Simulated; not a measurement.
# CaTl (Pm-3m): electron–phonon couplings under several functionals, part 2 of 2

Each step names its level of theory.

So far, highest frequency, solved or plainly interpolated (cm⁻¹): step 3 (couplings at the supercell's wavevectors: Gaussian smearing …) 175.

## 4. Couplings at the supercell's wavevectors: HSE06 at the same cell, Gaussian smearing of 0.4 eV

Displaced supercells give the couplings at their own wavevectors under any functional, without linear response.

This step: DFT HSE06, scalar-relativistic, plane waves, PAW.

Input file input.yaml:

```yaml
crystal:
  lattice:
    - [3.8238453755, 0.0, 0.0]
    - [0.0, 3.8238453755, 0.0]
    - [0.0, 0.0, 3.8238453755]
  atoms:
    - { symbol: Ca, position: [0.0, 0.0, 0.0] }
    - { symbol: Tl, position: [0.5, 0.5, 0.5] }
kpoints:
  mp_grid: { grid: [6, 6, 6] }
hamiltonian:
  xc: hse06
scf:
  occupations: { method: gaussian, width: 0.4 }
output:
  eigenvalues: true
phonons:
  method: fd
  supercell: [2, 2, 2]
  temperatures: { t_max: 1000, t_step: 50 }
  qpath:
    path:
      - [[0.0, 0.0, 0.0], [0.0, 0.5, 0.0], [0.5, 0.5, 0.0], [0.0, 0.0, 0.0], [0.5, 0.5, 0.5], [0.0, 0.5, 0.0]]
      - [[0.5, 0.5, 0.5], [0.5, 0.5, 0.0]]
    npoints: 10
  commensurate_couplings: {}
```

Command:

```bash
$ dft run input.yaml --threads 4 --pin off --max-ram 20480MiB --backend cpu --events-out ev --progress --plain --runs-dir out
```

Numbers of over 12 decimals in the logs are rounded to 6 here.

The program printed:

```text
[...]
Crystal: 16 atoms, lattice volume = 447.292 Å³
Basis set: ecut = 420 eV, 8733 PW (Γ), exchange–correlation on 162×162×162 points (27 copies of the dense FFT grid, shifted against one another)
Bands: 128, of which v1, the nominal top of the filled ones, is band 92 counted from 1 (91 counted from 0)
Symmetry: 384 space group operations
k-points: 4 of 27
[...]
SCF iter   1: F=—  HF=-106095.418030 eV  |F-HF|=—  |Δ(HF+E_count)|=         —  Δρ=1.60e-3  dr2=2.85e-2  ethr=1.77e-3  ⟨swp⟩=15.0  Hψ=3185  notcnv=0  reapply=3
[...]
SCF iter   9: F=-106095.411465 eV  HF=-106095.411465 eV  |F-HF|=2.91e-11  |Δ(HF+E_count)|=  2.33e-10  Δρ=8.93e-8  dr2=2.45e-11  ethr=1.81e-12 (applied; sched 1.00e-12)  ⟨swp⟩=4.5  Hψ=980  notcnv=0
SCF 1 converged in 9 iterations: F = -106095.411465 eV  dr2 = 2.45e-11
[...]
Exchange kernel: α = 0.2500, screened, ω = 0.2079 Å⁻¹, Wigner–Seitz truncation, v(0) = 1046.6349 eV·Å³, q-mesh 3×3×3, nearest image of the exchange supercell L = 22.94 Å, pair-density grid 40×40×40, without the augmentation charges, whose exchange is taken in its separable form by FFT convolution over the k-point mesh (sized by the pseudopotential files, 54×54×54 at the most), smooth part of the exact exchange by density-matrix convolution
Frozen-core exchange: fock
[...]
SCF iter   1: F=—  HF=-106129.843942 eV  |F-HF|=—  |Δ(HF+E_count)|=         —  Δρ=4.75e-3  dr2=2.02e-1  ethr=6.48e-5  ⟨swp⟩=6.5  Hψ=2715  notcnv=0
eigensolver tolerance schedule calibrated: the retry pair's looser diagonalisation under-reported the residual by θ = 0.35 (0.11/decade); ethr = c·dr2/N_el runs at the constant in force after the calibration composes with the one it found (an armed cap, an earlier calibration), c = 8.2e-2
[...]
SCF iter   2: F=—  HF=-106129.792519 eV  |F-HF|=—  |Δ(HF+E_count)|=   5.14e-2  Δρ=2.68e-3  dr2=9.29e-2  ethr=6.48e-5  ⟨swp⟩=3.8  Hψ=911  notcnv=0
[...]
SCF iter   6: F=-106129.819304 eV  HF=-106129.819311 eV  |F-HF|=7.52e-6  |Δ(HF+E_count)|=   1.24e-3  Δρ=7.52e-5  dr2=2.44e-5  ethr=3.25e-8  ⟨swp⟩=6.0  Hψ=1446  notcnv=0
SCF 2 stopped early in 6 iterations: F = -106129.819304 eV  dr2 = 2.44e-5
[...]
hybrid outer 1: dexx = +6.461e-2 eV, tail = 1.40e-4 eV
[...]
Frozen-core exchange: fock
SCF iter   1: F=—  HF=-106129.818286 eV  |F-HF|=—  |Δ(HF+E_count)|=         —  Δρ=3.51e-5  dr2=2.94e-6  ethr=3.79e-7  ⟨swp⟩=8.8  Hψ=1638  notcnv=0
[...]
SCF iter   8: F=-106129.818287 eV  HF=-106129.818287 eV  |F-HF|=1.46e-11  |Δ(HF+E_count)|=  1.31e-10  Δρ=4.10e-8  dr2=2.14e-11  ethr=1.79e-12 (applied; sched 1.00e-12)  ⟨swp⟩=2.0  Hψ=897  notcnv=0
SCF 3 converged in 8 iterations: F = -106129.818287 eV  dr2 = 2.14e-11
  Residual-converged pass: ⟨swp⟩=4.0  Hψ=1080  notcnv=0  max |occ|·‖R‖ = 1.6e-7 eV (tolerance 1.7e-7 eV)  dr2=1.36e-11  dr2_onsite=8.45e-13  max |Δocc| = 4.0e-12
hybrid outer 2: dexx = +1.333e-6 eV, tail = 1.52e-8 eV, Δε = 3.03e-3 eV (about 4.44e-5 eV left of the loop's levels)
[...]
Symmetry: 8 space group operations
k-points: 6 of 27 (time reversal used)
[...]
Frozen-core exchange: fock
[...]
SCF iter   6: F=-106129.818276 eV  HF=-106129.818276 eV  |F-HF|=2.04e-10  |Δ(HF+E_count)|=   1.76e-9  Δρ=2.32e-7  dr2=4.61e-10  ethr=4.22e-12  ⟨swp⟩=4.2  Hψ=1576  notcnv=0
SCF 4 stopped early in 6 iterations: F = -106129.818276 eV  dr2 = 4.61e-10
[...]
hybrid outer 1: dexx = +6.269e-6 eV, tail = 1.03e-8 eV
[...]
Frozen-core exchange: fock
SCF iter   1: F=—  HF=-106129.818276 eV  |F-HF|=—  |Δ(HF+E_count)|=         —  Δρ=2.51e-7  dr2=2.27e-10  ethr=2.80e-11  ⟨swp⟩=11.7  Hψ=2655  notcnv=0
[...]
SCF iter   5: F=-106129.818276 eV  HF=-106129.818276 eV  |F-HF|=2.91e-11  |Δ(HF+E_count)|=  2.91e-11  Δρ=7.06e-9  dr2=2.63e-13  ethr=1.79e-12 (applied; sched 1.00e-12)  ⟨swp⟩=2.0  Hψ=1345  notcnv=0
SCF 5 converged in 5 iterations: F = -106129.818276 eV  dr2 = 2.63e-13
[...]
Frozen-core exchange: fock
SCF iter   1: F=—  HF=-106129.818276 eV  |F-HF|=—  |Δ(HF+E_count)|=         —  Δρ=1.20e-8  dr2=1.00e-12  ethr=3.45e-12 (applied; sched 1.00e-12)  ⟨swp⟩=12.3  Hψ=2438  notcnv=0
[...]
SCF iter   3: F=-106129.818276 eV  HF=-106129.818276 eV  |F-HF|=2.91e-11  |Δ(HF+E_count)|=    0.00e0  Δρ=1.96e-9  dr2=2.49e-14  ethr=1.79e-12 (applied; sched 1.00e-12)  ⟨swp⟩=2.0  Hψ=1345  notcnv=0
SCF 6 converged in 3 iterations: F = -106129.818276 eV  dr2 = 2.49e-14
[...]
hybrid outer 3: dexx = -1.727e-15 eV, tail = 5.91e-14 eV, Δε = 4.45e-8 eV (about 1.94e-7 eV left of the loop's levels), ΔF = 1.87e-6 eV/Å (tail 2.36e-6)
[...]
Frozen-core exchange: fock
[...]
SCF iter   5: F=-106129.818279 eV  HF=-106129.818279 eV  |F-HF|=6.11e-10  |Δ(HF+E_count)|=   8.76e-9  Δρ=4.75e-7  dr2=9.83e-10  ethr=2.50e-11  ⟨swp⟩=4.0  Hψ=1625  notcnv=0
SCF 7 stopped early in 5 iterations: F = -106129.818279 eV  dr2 = 9.83e-10
[...]
hybrid outer 1: dexx = +2.963e-6 eV, tail = 6.03e-9 eV
[...]
Frozen-core exchange: fock
SCF iter   1: F=—  HF=-106129.818278 eV  |F-HF|=—  |Δ(HF+E_count)|=         —  Δρ=3.36e-7  dr2=5.03e-10  ethr=1.64e-11  ⟨swp⟩=11.7  Hψ=2716  notcnv=0
[...]
SCF iter   6: F=-106129.818278 eV  HF=-106129.818278 eV  |F-HF|=1.46e-11  |Δ(HF+E_count)|=  1.46e-11  Δρ=4.82e-9  dr2=7.53e-14  ethr=1.79e-12 (applied; sched 1.00e-12)  ⟨swp⟩=2.0  Hψ=1345  notcnv=0
SCF 8 converged in 6 iterations: F = -106129.818278 eV  dr2 = 7.53e-14
[...]
Frozen-core exchange: fock
SCF iter   1: F=—  HF=-106129.818278 eV  |F-HF|=—  |Δ(HF+E_count)|=         —  Δρ=3.46e-9  dr2=4.63e-14  ethr=3.44e-12 (applied; sched 1.00e-12)  ⟨swp⟩=12.7  Hψ=2447  notcnv=0
SCF iter   2: F=-106129.818278 eV  HF=-106129.818278 eV  |F-HF|=0.00e0  |Δ(HF+E_count)|=  2.91e-11  Δρ=2.33e-9  dr2=2.64e-14  ethr=1.79e-12 (applied; sched 1.00e-12)  ⟨swp⟩=2.0  Hψ=1345  notcnv=0
SCF 9 converged in 2 iterations: F = -106129.818278 eV  dr2 = 2.64e-14
[...]
hybrid SCF converged: 2 outer / 14 inner (+9 warm-up), last move |dexx| = 1.33e-6 eV, tail = 1.52e-8 eV
Stability not checked: this state was not tested for a lower state beside it, because the functional holds exact exchange (a hybrid, or Hartree-Fock), whose exchange loop this test does not read (fock_operator; see scf.lower_state_search)
Free energy (F): -106129.818287 eV
Frozen-core exchange: fock
[...]
Internal energy: -106129.331840 eV  (E = F + TS)
E sigma→0 (E₀):  -106129.575063 eV
Entropy (-TS):   -0.486447 eV (-30.403 meV/atom)
Fermi energy:    9.714254 eV
[...]
--- Band table (eV) ---
  k-point 0: bands = [... 88 lower, 7.7919, 7.8948, 7.8948, 7.8948, 10.7946, 10.7946, 10.7946, 11.3797, ... 32 higher]
  k-point 1: bands = [... 88 lower, 7.8766, 8.7840, 8.7840, 9.4743, 9.6880, 10.7233, 10.7233, 11.2564, ... 32 higher]
  k-point 2: bands = [... 88 lower, 8.6535, 8.8332, 8.8332, 9.8328, 9.9058, 9.9476, 10.3903, 10.3903, ... 32 higher]
  k-point 3: bands = [... 88 lower, 8.4664, 8.5954, 8.5954, 9.5210, 10.0694, 10.0694, 10.2394, 10.3430, ... 32 higher]
[...]
ASR residual: 4.088e-4 → 0.000e0 eV/Å²; symmetrization residual: 6.230e-5 eV/Å²
  largest component of a force at the reference: 5.6e-26 eV/Å
  ASR residual per site (eV/Å²): 1.75e-4 4.09e-4
  Γ frequencies (cm⁻¹): 0.00 0.00 0.00 142.72 142.72 142.72
[...]
--- Electron–phonon couplings at the supercell's wavevectors ---
  state of the semilocal parent: not shown to be the lowest (no lower one is searched for)
[...]
width 0.262 eV: couplings over the semilocal parent's, under its weights: 1.5798
[...]
width 0.524 eV: couplings over the semilocal parent's, under its weights: 1.5776
[...]
```

Elapsed: 13 min, on 4 threads of Arm Neoverse N1, shared host; peak memory 5.9 GiB; 51 min of CPU time.

Numbers from this step:

```
zero point energy                                 : 0.03866 eV/cell
highest frequency, solved or plainly interpolated : 190.4 cm⁻¹
Debye temperature (second moment)                 : 221 K
```

At the supercell's wavevectors; few wavevectors, no converged lambda. Couplings at the supercell's wavevectors:

| channel | q1 | q2 | q3 | star | mode | omega (meV) | lambda, width 0.262 eV | lambda, width 0.524 eV | <D²> (eV/Å)², width 0.262 eV | <D²> (eV/Å)², width 0.524 eV | hybrid_lambda_w1 | parent_lambda_w1 | hybrid_lambda_w2 | parent_lambda_w2 |
| --- | --- | --- | --- | --- | --- | --- | --- | --- | --- | --- | --- | --- | --- | --- |
| 1 | 0 | 0 | 0 | 1 | 4 | 17.69 | 0.05669 | 0.05504 | 0.1023 | 0.1559 | 0.06611 | 0.04851 | 0.06173 | 0.04663 |
| 1 | 0 | 0 | 0 | 1 | 5 | 17.69 | 0.05669 | 0.05504 | 0.1023 | 0.1559 | 0.06611 | 0.04851 | 0.06173 | 0.04663 |
| 1 | 0 | 0 | 0 | 1 | 6 | 17.69 | 0.05669 | 0.05504 | 0.1023 | 0.1559 | 0.06611 | 0.04851 | 0.06173 | 0.04663 |
| 1 | 0 | 0 | 0.5 | 3 | 1 | 7.59 | 2.32e-4 | 0.02185 | 0.2618 | 0.2978 | 0.00211 | 0.001508 | 0.03948 | 0.02901 |
| 1 | 0 | 0 | 0.5 | 3 | 2 | 7.59 | 2.32e-4 | 0.02185 | 0.2618 | 0.2978 | 0.00211 | 0.001508 | 0.03948 | 0.02901 |
| 1 | 0 | 0 | 0.5 | 3 | 3 | 8.111 | 1.52e-4 | 0.01234 | 0.1965 | 0.1921 | 0.001161 | 7.26e-4 | 0.02969 | 0.01916 |
| 1 | 0 | 0 | 0.5 | 3 | 4 | 16.73 | 3.16e-5 | 0.001785 | 0.03401 | 0.02317 | 2.44e-4 | 2.41e-4 | 0.002984 | 0.002753 |
| 1 | 0 | 0 | 0.5 | 3 | 5 | 16.73 | 3.16e-5 | 0.001785 | 0.03401 | 0.02317 | 2.44e-4 | 2.41e-4 | 0.002984 | 0.002753 |
| 1 | 0 | 0 | 0.5 | 3 | 6 | 23.61 | 9.73e-4 | 0.07363 | 2.087 | 1.904 | 0.008633 | 0.005599 | 0.1274 | 0.0834 |
| 1 | 0 | 0.5 | 0.5 | 3 | 1 | 3.485 | 0.005541 | 0.2806 | 1.029 | 0.8286 | 0.05221 | 0.0325 | 0.541 | 0.3247 |
| 1 | 0 | 0.5 | 0.5 | 3 | 2 | 3.485 | 0.005541 | 0.2806 | 1.029 | 0.8286 | 0.05221 | 0.0325 | 0.541 | 0.3247 |
| 1 | 0 | 0.5 | 0.5 | 3 | 3 | 7.994 | 1.01e-4 | 0.01015 | 0.1319 | 0.2115 | 7.69e-4 | 4.88e-4 | 0.02085 | 0.01323 |
| 1 | 0 | 0.5 | 0.5 | 3 | 4 | 14.67 | 4.78e-12 | 2.59e-4 | 4.14e-9 | 0.003566 | 4.13e-9 | 2.10e-9 | 0.001391 | 0.00119 |
| 1 | 0 | 0.5 | 0.5 | 3 | 5 | 23.27 | 1.41e-4 | 0.008417 | 0.3283 | 0.3121 | 0.001318 | 0.001058 | 0.01823 | 0.01431 |
| 1 | 0 | 0.5 | 0.5 | 3 | 6 | 23.27 | 1.41e-4 | 0.008417 | 0.3283 | 0.3121 | 0.001318 | 0.001058 | 0.01823 | 0.01431 |
| 1 | 0.5 | 0.5 | 0.5 | 1 | 1 | 6.401 | 0.4883 | 0.4253 | 0.6656 | 0.8508 | 0.4932 | 0.3001 | 0.4629 | 0.3003 |
| 1 | 0.5 | 0.5 | 0.5 | 1 | 2 | 6.401 | 0.4883 | 0.4253 | 0.6656 | 0.8508 | 0.4932 | 0.3001 | 0.4629 | 0.3003 |
| 1 | 0.5 | 0.5 | 0.5 | 1 | 3 | 6.401 | 0.4883 | 0.4253 | 0.6656 | 0.8508 | 0.4932 | 0.3001 | 0.4629 | 0.3003 |
| 1 | 0.5 | 0.5 | 0.5 | 1 | 4 | 21.16 | 0.05748 | 0.03669 | 0.1678 | 0.1572 | 0.052 | 0.0384 | 0.03351 | 0.02482 |
| 1 | 0.5 | 0.5 | 0.5 | 1 | 5 | 21.16 | 0.05748 | 0.03669 | 0.1678 | 0.1572 | 0.052 | 0.0384 | 0.03351 | 0.02482 |
| 1 | 0.5 | 0.5 | 0.5 | 1 | 6 | 21.16 | 0.05748 | 0.03669 | 0.1678 | 0.1572 | 0.052 | 0.0384 | 0.03351 | 0.02482 |

Among the solved wavevectors the lowest mode, translations apart, is 28.1 cm⁻¹, so these are real on this k mesh.

## 5. Results

| Property | Result |
| --- | --- |
| phonon run of the rows without a label of their own | PBEsol, supercell 2×2×2, k 8×8×8, scattering 16×16×16 |
| softest mode on the q mesh | 25.3 cm⁻¹ at q = (0, 0.5, 0.5) |
| highest frequency, solved or plainly interpolated | 175 cm⁻¹ |
| mean coupling λ at the supercell's wavevectors, PBEsol, k 8×8×8, width 0.393 eV | 1.92; 1.17 on the denser mesh 16×16×16 |
| mean coupling λ at the supercell's wavevectors, HSE06, k 6×6×6, width 0.524 eV | 0.507 |

**Reading.** Couplings at a small supercell's wavevectors rest on few pairs of levels; they show trends and are no converged coupling constant. These means stand on unlike meshes and widths, so they do not show the effect of the functional; a hybrid run's own comparison with its semilocal parent, in its log and table, does. Spin–orbit coupling, left out here, matters for Tl.

[Logs are printed without paths, hosts, clocks, repeated set-up lines and the standing remarks that a program may print on its own settings, such as how far it seeks lower states.]

[Hosts, paths, dates, database ids (printed as entryN), source tags and the programs' standing remarks are cut or masked in the printed files.]
